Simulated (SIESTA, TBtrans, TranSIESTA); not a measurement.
# Green-function transport: point contact of two Al(111) tips, apexes (Al and Al) 3.21 Å apart as built, 3 x 3 cell (relaxed at zero bias, lead layers held), part 2 of 4

The experiment to be met: the first peak of the conductance histogram of aluminium at 4.2 K lies at about 0.8 G0 and is taken as a one-atom contact (Quantum properties of atomic-sized conductors (review, 2002), arXiv cond-mat/0208239). Aim: how much does the transmission of point contact of two Al(111) tips, apexes (Al and Al) 3.21 Å apart as built, 3 x 3 cell (relaxed at zero bias, lead layers held) hang on the level of theory, and what does each level cost? The current runs along the third cell vector; the first and last atoms are layers of the leads.

SIESTA 5.4.2, TBtrans 5.4.2 and TranSIESTA 5.4.2; PBE, numerical atomic orbitals (SZP), PseudoDojo norm-conserving files converted to PSML; other levels are named step by step (the session's first sound run).

So far. Step 2 (Relaxing the channel): The path lists 5 of the run's 6 geometries; the energy of the last one is missing from the table. From the first geometry to the last the energy changes by -0.157 eV. Step 3 (The electrode): SIESTA lists orbital radii in bohr. The longest on the lead's atoms, 7.97 bohr, is 4.22 Å, so two such orbitals overlap up to 8.43 Å; the nearest atoms of layers two apart are 9.47 Å apart. The projectors of the pseudopotentials let the Hamiltonian reach a little farther than the overlap.

### Step 4. Self-consistent junction, 0 V, case PBE, SZP, periodic

This step: PBE, numerical atomic orbitals (SZP), PseudoDojo norm-conserving files converted to PSML; periodic run of the junction (SIESTA 5.4.2).

System of this step: point contact of two Al(111) tips, apexes (Al and Al) 3.21 Å apart as built, 3 x 3 cell as built, then relaxed. The cell holds 71 atoms: 71 Al. Cell: a = 8.570 Å, b = 8.570 Å, c = 26.302 Å, α = 90.0°, β = 90.0°, γ = 60.0°. Regions: left electrode layer, 27 atoms (27 Al); scattering region, 17 atoms (17 Al); right electrode layer, 27 atoms (27 Al). The structure's axis is c.

The junction runs as a periodic cell, and its Hamiltonian is saved for the transmission.

File DEV.fdf:

```
SystemLabel DEV
NumberOfAtoms 71
NumberOfSpecies 1
%block ChemicalSpeciesLabel
  1 13 Al
%endblock ChemicalSpeciesLabel
LatticeConstant 1.0 Ang
%block LatticeVectors
  8.570134 0.000000 0.000000
  4.285067 7.421954 0.000000
  0.000000 0.000000 26.301701
%endblock LatticeVectors
AtomicCoordinatesFormat Ang
%block AtomicCoordinatesAndAtomicSpecies
  0.000000 0.000000 1.166248 1
  1.428356 2.473985 1.166248 1
  2.856711 4.947969 1.166248 1
  2.856711 0.000000 1.166248 1
  4.285067 2.473985 1.166248 1
  5.713423 4.947969 1.166248 1
  5.713423 0.000000 1.166248 1
  7.141778 2.473985 1.166248 1
  8.570134 4.947969 1.166248 1
  1.428356 0.824662 3.498743 1
  2.856711 3.298646 3.498743 1
  4.285067 5.772631 3.498743 1
  4.285067 0.824662 3.498743 1
  5.713423 3.298646 3.498743 1
  7.141778 5.772631 3.498743 1
  7.141778 0.824662 3.498743 1
  8.570134 3.298646 3.498743 1
  9.998490 5.772631 3.498743 1
  2.856711 1.649323 5.831238 1
  4.285067 4.123308 5.831238 1
  5.713423 6.597292 5.831238 1
  5.713423 1.649323 5.831238 1
  7.141778 4.123308 5.831238 1
  8.570134 6.597292 5.831238 1
  8.570134 1.649323 5.831238 1
  9.998490 4.123308 5.831238 1
  11.426846 6.597292 5.831238 1
  5.713423 5.014704 8.147577 1
  4.227273 2.440618 8.147577 1
  7.199572 2.440618 8.147577 1
  5.713423 3.298646 10.428397 1
  5.713423 3.298646 13.531242 1
  5.713423 5.021175 15.815597 1
  4.221669 2.437382 15.815598 1
  7.205176 2.437383 15.815598 1
  2.856711 1.649323 18.137969 1
  4.285067 4.123308 18.137969 1
  5.713423 6.597292 18.137969 1
  5.713423 1.649323 18.137969 1
  7.141778 4.123308 18.137969 1
  8.570134 6.597292 18.137969 1
  8.570134 1.649323 18.137969 1
  9.998490 4.123308 18.137969 1
  11.426846 6.597292 18.137969 1
  0.000000 0.000000 20.470464 1
  1.428356 2.473985 20.470464 1
  2.856711 4.947969 20.470464 1
  2.856711 0.000000 20.470464 1
  4.285067 2.473985 20.470464 1
  5.713423 4.947969 20.470464 1
  5.713423 0.000000 20.470464 1
  7.141778 2.473985 20.470464 1
  8.570134 4.947969 20.470464 1
  1.428356 0.824662 22.802959 1
  2.856711 3.298646 22.802959 1
  4.285067 5.772631 22.802959 1
  4.285067 0.824662 22.802959 1
  5.713423 3.298646 22.802959 1
  7.141778 5.772631 22.802959 1
  7.141778 0.824662 22.802959 1
  8.570134 3.298646 22.802959 1
  9.998490 5.772631 22.802959 1
  2.856711 1.649323 25.135454 1
  4.285067 4.123308 25.135454 1
  5.713423 6.597292 25.135454 1
  5.713423 1.649323 25.135454 1
  7.141778 4.123308 25.135454 1
  8.570134 6.597292 25.135454 1
  8.570134 1.649323 25.135454 1
  9.998490 4.123308 25.135454 1
  11.426846 6.597292 25.135454 1
%endblock AtomicCoordinatesAndAtomicSpecies
XC.Functional GGA
XC.Authors PBE
PAO.BasisSize SZP
PAO.EnergyShift 0.01 Ry
PAO.SplitNorm 0.15
Mesh.Cutoff 250 Ry
ElectronicTemperature 300 K
Spin non-polarized
MaxSCFIterations 200
SCF.MustConverge true
SCF.DM.Tolerance 0.0001
SCF.H.Tolerance 0.001 eV
SCF.Mixer.Method Pulay
SCF.Mixer.Weight 0.05
SCF.Mixer.History 10
WriteMullikenPop 1
%block kgrid.MonkhorstPack
  4 0 0 0.0
  0 4 0 0.0
  0 0 2 0.0
%endblock kgrid.MonkhorstPack
%block TS.Elecs
  Left
  Right
%endblock TS.Elecs
%block TS.Elec.Left
  HS ELEC.TSHS
  chemical-potential Left
  semi-inf-direction -A3
  electrode-position 1
  bulk false
  Eta 0.0001 eV
  Out-of-core true
  tbt.Out-of-core false
%endblock TS.Elec.Left
%block TS.Elec.Right
  HS ELEC.TSHS
  chemical-potential Right
  semi-inf-direction +A3
  electrode-position end -1
  bulk false
  Eta 0.0001 eV
  Out-of-core true
  tbt.Out-of-core false
%endblock TS.Elec.Right
%block TS.ChemPots
  Left
  Right
%endblock TS.ChemPots
%block TS.ChemPot.Left
  mu V/2
  contour.eq
    begin
      C-Left
      T-Left
    end
%endblock TS.ChemPot.Left
%block TS.Contour.C-Left
  part circle
  from -30.0 eV + V/2 to -10 kT + V/2
  points 25
  method g-legendre
%endblock TS.Contour.C-Left
%block TS.Contour.T-Left
  part tail
  from prev to inf
  points 10
  method g-fermi
%endblock TS.Contour.T-Left
%block TS.ChemPot.Right
  mu -V/2
  contour.eq
    begin
      C-Right
      T-Right
    end
%endblock TS.ChemPot.Right
%block TS.Contour.C-Right
  part circle
  from -30.0 eV - V/2 to -10 kT - V/2
  points 25
  method g-legendre
%endblock TS.Contour.C-Right
%block TS.Contour.T-Right
  part tail
  from prev to inf
  points 10
  method g-fermi
%endblock TS.Contour.T-Right
TS.Elecs.Neglect.Principal true
TS.Contours.Eq.Pole 2.5 eV
%block TS.Contours.nEq
  neq
%endblock TS.Contours.nEq
%block TS.Contour.nEq.neq
  part line
  from -|V|/2 - 5 kT to |V|/2 + 5 kT
  delta 0.02 eV
  method mid-rule
%endblock TS.Contour.nEq.neq
SaveElectrostaticPotential true
DM.UseSaveDM true
SolutionMethod diagon
TS.HS.Save true
```

The run is started by

```bash
> OMP_NUM_THREADS=1 mpirun -n 8 siesta DEV.fdf > periodic.scf0.out
```

What it wrote:

```text
[set-up: chosen lines alone; mixer, timer, moment and ruler lines and repeats of a warning are left out throughout]
                           *  WELCOME TO SIESTA  *
reinit: Reading from file DEV.fdf
reinit: System Label: DEV
# WARNING: This information might be incomplete!
siesta: System type = bulk
initatomlists: Number of atoms, orbitals, and projectors:     71   639  1278
redata: Spin configuration                          = none
redata: Mesh Cutoff                                 =   250.0000 Ry
redata: Max. number of SCF Iter                     =      200
Total number of electrons:   213.000000
siesta: k-grid: Number of k-points = 23
Attempting to read DM from file... Failed...
InitMesh: MESH = 72 x 72 x 256 = 1327104
InitMesh: Mesh cutoff (required, used) =   250.000   260.094 Ry
[...]
iscf     Eharris(eV)        E_KS(eV)     FreeEng(eV)     dDmax    Ef(eV) dHmax(eV)
   scf:    1    -4170.588908    -4412.472187    -4412.523470  1.222108 -4.487490 15.560564
   scf:    2    -4252.154613    -4399.292230    -4399.361321  0.216744 -4.294371 19.425229
   scf:    3    -4440.354968    -4441.841258    -4441.904864  0.075676 -4.378851  1.733969
   scf:    4    -4441.323478    -4441.959600    -4442.023319  0.011551 -4.371853  1.762434
   scf:    5    -4442.366392    -4442.308626    -4442.372505  0.012342 -4.364626  0.260537
   scf:    6    -4442.443195    -4442.401040    -4442.464565  0.008061 -4.368616  0.222315
   scf:    7    -4442.398791    -4442.414440    -4442.478188  0.004901 -4.370532  0.331451
   scf:    8    -4442.440857    -4442.429805    -4442.493653  0.002815 -4.379718  0.172782
   scf:    9    -4442.438109    -4442.435084    -4442.499003  0.001904 -4.388322  0.080754
   scf:   10    -4442.424456    -4442.433138    -4442.497283  0.004699 -4.408305  0.244467
   scf:   11    -4442.436755    -4442.438290    -4442.502389  0.002004 -4.416624  0.084267
   scf:   12    -4442.439683    -4442.439461    -4442.503501  0.000926 -4.422305  0.010906
   scf:   13    -4442.439667    -4442.439602    -4442.503606  0.000882 -4.423708  0.015097
   scf:   14    -4442.439672    -4442.439650    -4442.503642  0.000187 -4.423974  0.002592
   scf:   15    -4442.439677    -4442.439664    -4442.503652  0.000136 -4.423936  0.001337
   scf:   16    -4442.439668    -4442.439666    -4442.503653  0.000029 -4.423908  0.001102
   scf:   17    -4442.439672    -4442.439669    -4442.503656  0.000068 -4.423913  0.000590
SCF Convergence by DM+H criterion
max |DM_out - DM_in|         :     0.0000675193
max |H_out - H_in|      (eV) :     0.0005896241
SCF cycle converged after 17 iterations
[...]
siesta: E_KS(eV) =            -4442.4397
[...]
Max    0.560040    constrained
[...]
siesta: Final energy (eV):
siesta:  Band Struct. =   -1830.195766
siesta:       Kinetic =    1540.050179
siesta:       Hartree =   10806.124816
siesta:         Edftu =       0.000000
siesta:       Eso     =       0.000000
siesta:    Ext. field =       0.000000
siesta:         Exch. =   -1763.960415
siesta:         Corr. =    -296.369176
siesta:     Bulk bias =       0.000000
siesta:   Exch.-corr. =   -2060.329591
siesta:  Ion-electron =  -22933.103122
siesta:       Ion-ion =    8204.818049
siesta:       Ekinion =       0.000000
siesta: D3 dispersion =       0.000000
siesta:         Total =   -4442.439669
siesta:         Fermi =      -4.423913
[...]
WARNING: BASIS_ENTHALPY and BASIS_HARRIS_ENTHALPY files are deprecated. They will be removed in future releases.
[...]
dhscf: Vacuum level (max, mean) =   -0.245790   -0.346935 eV
[...]
Job completed
Job completed
```

Run time: 4.9 min. Hardware: 8 MPI ranks of Arm Neoverse N1, shared host; peak memory 2.5 GiB.

This step gave:

* free energy: -4442.5037 eV
* Fermi energy: -4.424 eV
* orbitals: 639

This run is periodic; the leads' self-energies come in only at the next step. The largest force on an atom between the electrode layers is 0.57 eV/Å; atoms there that the relaxation held count too.

### Step 5. Transmission at zero bias, case PBE, SZP, periodic

This step: PBE, numerical atomic orbitals (SZP), PseudoDojo norm-conserving files converted to PSML; Hamiltonian of the periodic cell between leads' self-energies (TBtrans 5.4.2).

With the Hamiltonian fixed, the transmission follows on an energy grid along the real axis; no further self-consistency is needed.

File TBT.fdf:

```
TS.Voltage 0 eV
TBT.HS DEV.TSHS
%block TBT.k
  4 0 0 0.0
  0 4 0 0.0
  0 0 1 0.0
%endblock TBT.k
%block TBT.Contour.line
  from -1.02 eV to 1.02 eV
  delta 0.04 eV
  method mid-rule
%endblock TBT.Contour.line
TBT.T.Bulk true
TBT.DOS.Gf true
TBT.T.Eig 5
TBT.Elecs.Eta 0.0001 eV
%include DEV.fdf
```

The run is started by

```bash
> OMP_NUM_THREADS=1 mpirun -n 8 tbtrans TBT.fdf > periodic.tbt0.out
```

What it wrote:

```text
[set-up: chosen lines alone; mixer, timer, moment and ruler lines and repeats of a warning are left out throughout]
                           *  WELCOME TO TBtrans  *
reinit: Reading from file TBT.fdf
reinit: System Label: DEV
tbt: Number of transport k-points = 10
tbt: Electronic temperature (reference)             =  300.0000 K
tbt: No applied bias
tbt:           >> Electrodes <<
tbt: >> Left
tbt:   Chemical shift                               =    0.000000 eV
tbt:   Electronic temperature                       =  300.000000 K
tbt:   Electrode self-energy imaginary Eta          =  0.1000E-03 eV
tbt: >> Right
tbt:   Chemical shift                               =    0.000000 eV
tbt:   Electronic temperature                       =  300.000000 K
tbt:   Electrode self-energy imaginary Eta          =  0.1000E-03 eV
ts:              >> TBtrans contour <<
 Left principal cell is extending out with 3456 elements:
    Atom 19 connects with atom 2
    Orbital 169 connects with orbital 16
    Hamiltonian value: |H(169,12166)|@R=2 =  0.108E-06 eV
    Overlap          :  S(169,12166)|@R=2 =   0.00
 Right principal cell is extending out with 3456 elements:
    Atom 2 connects with atom 19
    Orbital 16 connects with orbital 169
    Hamiltonian value: |H(16,18394)|@R=-2 =  0.108E-06 eV
    Overlap          :  S(16,18394)|@R=-2 =   0.00
Region (17): [A]-device
  [ 28 -- 44 ]
  [ 1 -- 27 ]
  [ 28 -- 32 ]
  [ 45 -- 71 ]
  [ 32 -- 44 ]
Region (2): [TRI] device region
tbt: [memory] sum of electrode and sparse: 38.487 MB
tbt: Estimated file size of DEV.TBT.nc: 1.268 MB
[...]
Currents (ensure entire Fermi function window):
Left -> Right, V [V] / I [A]:  0.00000     V /  0.00000     A
Left -> Right, V [V] / P [W]:  0.00000     V /  0.00000     W
```

Elapsed: 3 min, on 8 MPI ranks; peak memory 0.76 GiB.

This step gave:

```yaml
transmission_at_the_fermi_level: 1.095
open_channels_of_the_lead: 12.06
conductance: 1.099 G₀
```

One spin. Transmission against energy, zero at the Fermi level:

energy (eV), transmission and a bar from the least value:
```
   -1.000       1.02 
   -0.920       1.03 #
   -0.880       1.03 #
   -0.800       1.03 #
   -0.720       1.03 #
   -0.640       1.03 #
   -0.600       1.04 ##
   -0.520       1.04 ##
   -0.440       1.06 ###
   -0.360       1.07 ####
   -0.320       1.07 #####
   -0.240       1.08 ######
   -0.160       1.11 ########
   -0.120       1.17 ##############
   -0.040       1.08 ######
    0.000       1.10 #######
    0.040       1.11 ########
    0.120       1.13 ##########
    0.160       1.14 ###########
    0.240       1.16 #############
    0.280       1.18 ###############
    0.320       1.15 ############
    0.360       1.14 ###########
    0.440       1.15 ###########
    0.520       1.16 #############
    0.600       1.18 ###############
    0.640       1.20 ################
    0.720       1.22 ##################
    0.800       1.26 ######################
    0.880       1.30 #########################
    0.920       1.32 ###########################
    1.000       1.35 ##############################
```

At the mean Fermi level; k in fractions of b1, b2. Transmission by k:

| k1 | k2 | weight | t |
| --- | --- | --- | --- |
| -0.25 | 3.50e-18 | 0.125 | 1.086 |
| 0 | 0 | 0.0625 | 1.099 |
| 0.5 | -7.00e-18 | 0.0625 | 0.9891 |
| -0.25 | 0.25 | 0.125 | 1.157 |
| 0 | 0.25 | 0.125 | 1.086 |
| 0.25 | 0.25 | 0.125 | 1.086 |
| 0.5 | 0.25 | 0.125 | 1.157 |
| -0.25 | 0.5 | 0.125 | 1.157 |
| 0 | 0.5 | 0.0625 | 0.9891 |
| 0.5 | 0.5 | 0.0625 | 0.9891 |

One spin. The open channels of the lead by energy, zero at the Fermi level:

| energy (eV) | open channels of the lead |
| --- | --- |
| -1.000 | 11.3 |
| -0.960 | 11.3 |
| -0.880 | 12.1 |
| -0.840 | 12.1 |
| -0.800 | 12.1 |
| -0.720 | 11.3 |
| -0.680 | 11.3 |
| -0.640 | 11.3 |
| -0.560 | 10.9 |
| -0.520 | 10.9 |
| -0.440 | 10.9 |
| -0.400 | 10.9 |
| -0.360 | 10.9 |
| -0.280 | 10.9 |
| -0.240 | 10.9 |
| -0.200 | 12.4 |
| -0.120 | 11.7 |
| -0.080 | 11.7 |
| -0.040 | 11.7 |
| 0.000 | 12.1 |
| 0.040 | 12.1 |
| 0.080 | 12.1 |
| 0.120 | 11.3 |
| 0.200 | 11.7 |
| 0.240 | 12.4 |
| 0.280 | 12.4 |
| 0.360 | 12.1 |
| 0.400 | 12.1 |
| 0.440 | 12.1 |
| 0.520 | 12.4 |
| 0.560 | 12.4 |
| 0.640 | 12.4 |
| 0.680 | 12.4 |
| 0.720 | 12.4 |
| 0.800 | 13.9 |
| 0.840 | 13.9 |
| 0.880 | 14.7 |
| 0.960 | 14.7 |
| 1.000 | 15.1 |

Eigenchannel transmission against energy, zero at the Fermi level:

| energy (eV) | channel 1 | channel 2 | channel 3 |
| --- | --- | --- | --- |
| -1.000 | 0.978 | 0.0214 | 0.0194 |
| -0.920 | 0.978 | 0.0254 | 0.0221 |
| -0.800 | 0.974 | 0.0320 | 0.0265 |
| -0.720 | 0.971 | 0.0329 | 0.0250 |
| -0.600 | 0.968 | 0.0377 | 0.0296 |
| -0.520 | 0.962 | 0.05 | 0.0326 |
| -0.440 | 0.978 | 0.0438 | 0.0340 |
| -0.320 | 0.991 | 0.0439 | 0.0372 |
| -0.240 | 0.995 | 0.0486 | 0.0413 |
| -0.160 | 0.997 | 0.0609 | 0.0510 |
| -0.040 | 0.977 | 0.0650 | 0.0388 |
| 0.000 | 0.988 | 0.0637 | 0.0431 |
| 0.040 | 0.994 | 0.0674 | 0.0469 |
| 0.160 | 0.997 | 0.0871 | 0.0575 |
| 0.240 | 0.995 | 0.0982 | 0.0673 |
| 0.320 | 0.992 | 0.0814 | 0.0781 |
| 0.440 | 0.996 | 0.0840 | 0.0665 |
| 0.520 | 0.995 | 0.0930 | 0.0737 |
| 0.600 | 0.995 | 0.106 | 0.0839 |
| 0.720 | 0.991 | 0.125 | 0.104 |
| 0.800 | 0.989 | 0.147 | 0.126 |
| 0.920 | 0.986 | 0.178 | 0.151 |
| 1.000 | 0.984 | 0.201 | 0.170 |

The conductance is 1.10 G0. The largest eigenchannels at the Fermi level pass 0.99, 0.064 and 0.043 (means over the transverse mesh). By hand: With G0 = 2e²/h = 77.48 µS, G = 1.10 × 77.48 µS = 85.1 µS, a resistance of 11.7 kΩ a cell.

### Step 6. The junction at zero bias, case basis SZ

This step: PBE, numerical atomic orbitals (SZ), PseudoDojo norm-conserving files converted to PSML; periodic run of the junction (SIESTA 5.4.2).

Changed here: basis SZ. A smaller basis is cheaper as a rule and a larger one more complete; the conductance shows what that is worth. The electrode was run again at this level first.

DEV.fdf, as its differences from that of step 4:

```diff
@@ -88,3 +88,3 @@
 XC.Authors PBE
-PAO.BasisSize SZP
+PAO.BasisSize SZ
 PAO.EnergyShift 0.01 Ry
```

The run is started by

```bash
> OMP_NUM_THREADS=1 mpirun -n 8 siesta DEV.fdf > sz.scf0.out
```

What it wrote:

```text
[...]
initatomlists: Number of atoms, orbitals, and projectors:     71   284  1278
siesta: k-grid: Number of k-points = 23
Attempting to read DM from file... Failed...
InitMesh: MESH = 72 x 72 x 256 = 1327104
[...]
iscf     Eharris(eV)        E_KS(eV)     FreeEng(eV)     dDmax    Ef(eV) dHmax(eV)
[...]
scf:   13    -4411.010769    -4411.010640    -4411.079605  0.000608 -4.025581  0.016449
   scf:   14    -4411.010682    -4411.010671    -4411.079628  0.000286 -4.025545  0.001416
   scf:   15    -4411.010691    -4411.010682    -4411.079632  0.000134 -4.025706  0.000639
   scf:   16    -4411.010687    -4411.010684    -4411.079633  0.000044 -4.025783  0.000466
[...]
SCF Convergence by DM+H criterion
max |DM_out - DM_in|         :     0.0000441095
max |H_out - H_in|      (eV) :     0.0004657697
SCF cycle converged after 16 iterations
siesta:         Total =   -4411.010684
siesta:         Fermi =      -4.025783
dhscf: Vacuum level (max, mean) =    0.464518    0.363163 eV
Job completed
```

Elapsed: 50 s, on 8 MPI ranks; peak memory 1.7 GiB.

### Step 7. Transmission at zero bias, case basis SZ

This step: PBE, numerical atomic orbitals (SZ), PseudoDojo norm-conserving files converted to PSML; Hamiltonian of the periodic cell between leads' self-energies (TBtrans 5.4.2).

TBT.fdf is that of step 5.

The run is started by

```bash
> OMP_NUM_THREADS=1 mpirun -n 8 tbtrans TBT.fdf > sz.tbt0.out
```

What it wrote:

```text
[set-up: chosen lines alone; mixer, timer, moment and ruler lines and repeats of a warning are left out throughout]
                           *  WELCOME TO TBtrans  *
reinit: Reading from file TBT.fdf
reinit: System Label: DEV
tbt: Number of transport k-points = 10
tbt: Electronic temperature (reference)             =  300.0000 K
tbt: No applied bias
tbt:           >> Electrodes <<
tbt: >> Left
tbt:   Chemical shift                               =    0.000000 eV
tbt:   Electronic temperature                       =  300.000000 K
[...]
Overlap          :  S(75,5407)|@R=2 =   0.00
 Right principal cell is extending out with 486 elements:
    Atom 2 connects with atom 19
    Orbital 7 connects with orbital 75
    Hamiltonian value: |H(7,8175)|@R=-2 =  0.399E-07 eV
    Overlap          :  S(7,8175)|@R=-2 =   0.00
Region (17): [A]-device
  [ 28 -- 44 ]
  [ 1 -- 27 ]
  [ 28 -- 32 ]
  [ 45 -- 71 ]
  [ 32 -- 44 ]
Region (2): [TRI] device region
tbt: [memory] sum of electrode and sparse: 7.066 MB
tbt: Estimated file size of DEV.TBT.nc: 589.227 kB
[...]
Currents (ensure entire Fermi function window):
Left -> Right, V [V] / I [A]:  0.00000     V /  0.00000     A
Left -> Right, V [V] / P [W]:  0.00000     V /  0.00000     W
```

It took 18 s on 8 MPI ranks; peak memory 0.37 GiB.

One spin. Table of transmission by energy, zero at the Fermi level:

| energy (eV) | transmission |
| --- | --- |
| -1.000 | 1.03 |
| -0.960 | 1.04 |
| -0.880 | 1.04 |
| -0.840 | 1.04 |
| -0.800 | 1.04 |
| -0.720 | 1.05 |
| -0.680 | 1.05 |
| -0.640 | 1.05 |
| -0.560 | 1.06 |
| -0.520 | 1.06 |
| -0.440 | 1.06 |
| -0.400 | 1.06 |
| -0.360 | 1.07 |
| -0.280 | 1.08 |
| -0.240 | 1.08 |
| -0.200 | 1.09 |
| -0.120 | 1.11 |
| -0.080 | 1.16 |
| -0.040 | 1.07 |
| 0.000 | 1.10 |
| 0.040 | 1.11 |
| 0.080 | 1.12 |
| 0.120 | 1.13 |
| 0.200 | 1.14 |
| 0.240 | 1.15 |
| 0.280 | 1.16 |
| 0.360 | 1.17 |
| 0.400 | 1.17 |
| 0.440 | 1.18 |
| 0.520 | 1.20 |
| 0.560 | 1.18 |
| 0.640 | 1.18 |
| 0.680 | 1.19 |
| 0.720 | 1.21 |
| 0.800 | 1.24 |
| 0.840 | 1.25 |
| 0.880 | 1.26 |
| 0.960 | 1.29 |
| 1.000 | 1.30 |

The conductance is 1.10 G0, within 0.5 % of that of the case PBE, SZP, periodic. The largest eigenchannels at the Fermi level pass 0.99, 0.059 and 0.047 (means over the transverse mesh).

[end of part 2 of 4]

[Logs are printed without paths, hosts, clocks, repeated set-up lines and the standing remarks that a program may print on its own settings, such as how far it seeks lower states.]

[Hosts, paths, dates, database ids (printed as entryN), source tags and the programs' standing remarks are cut or masked in the printed files.]

[The hand estimate by Mott's formula is printed only where it lies within 25 % of the full integral.]
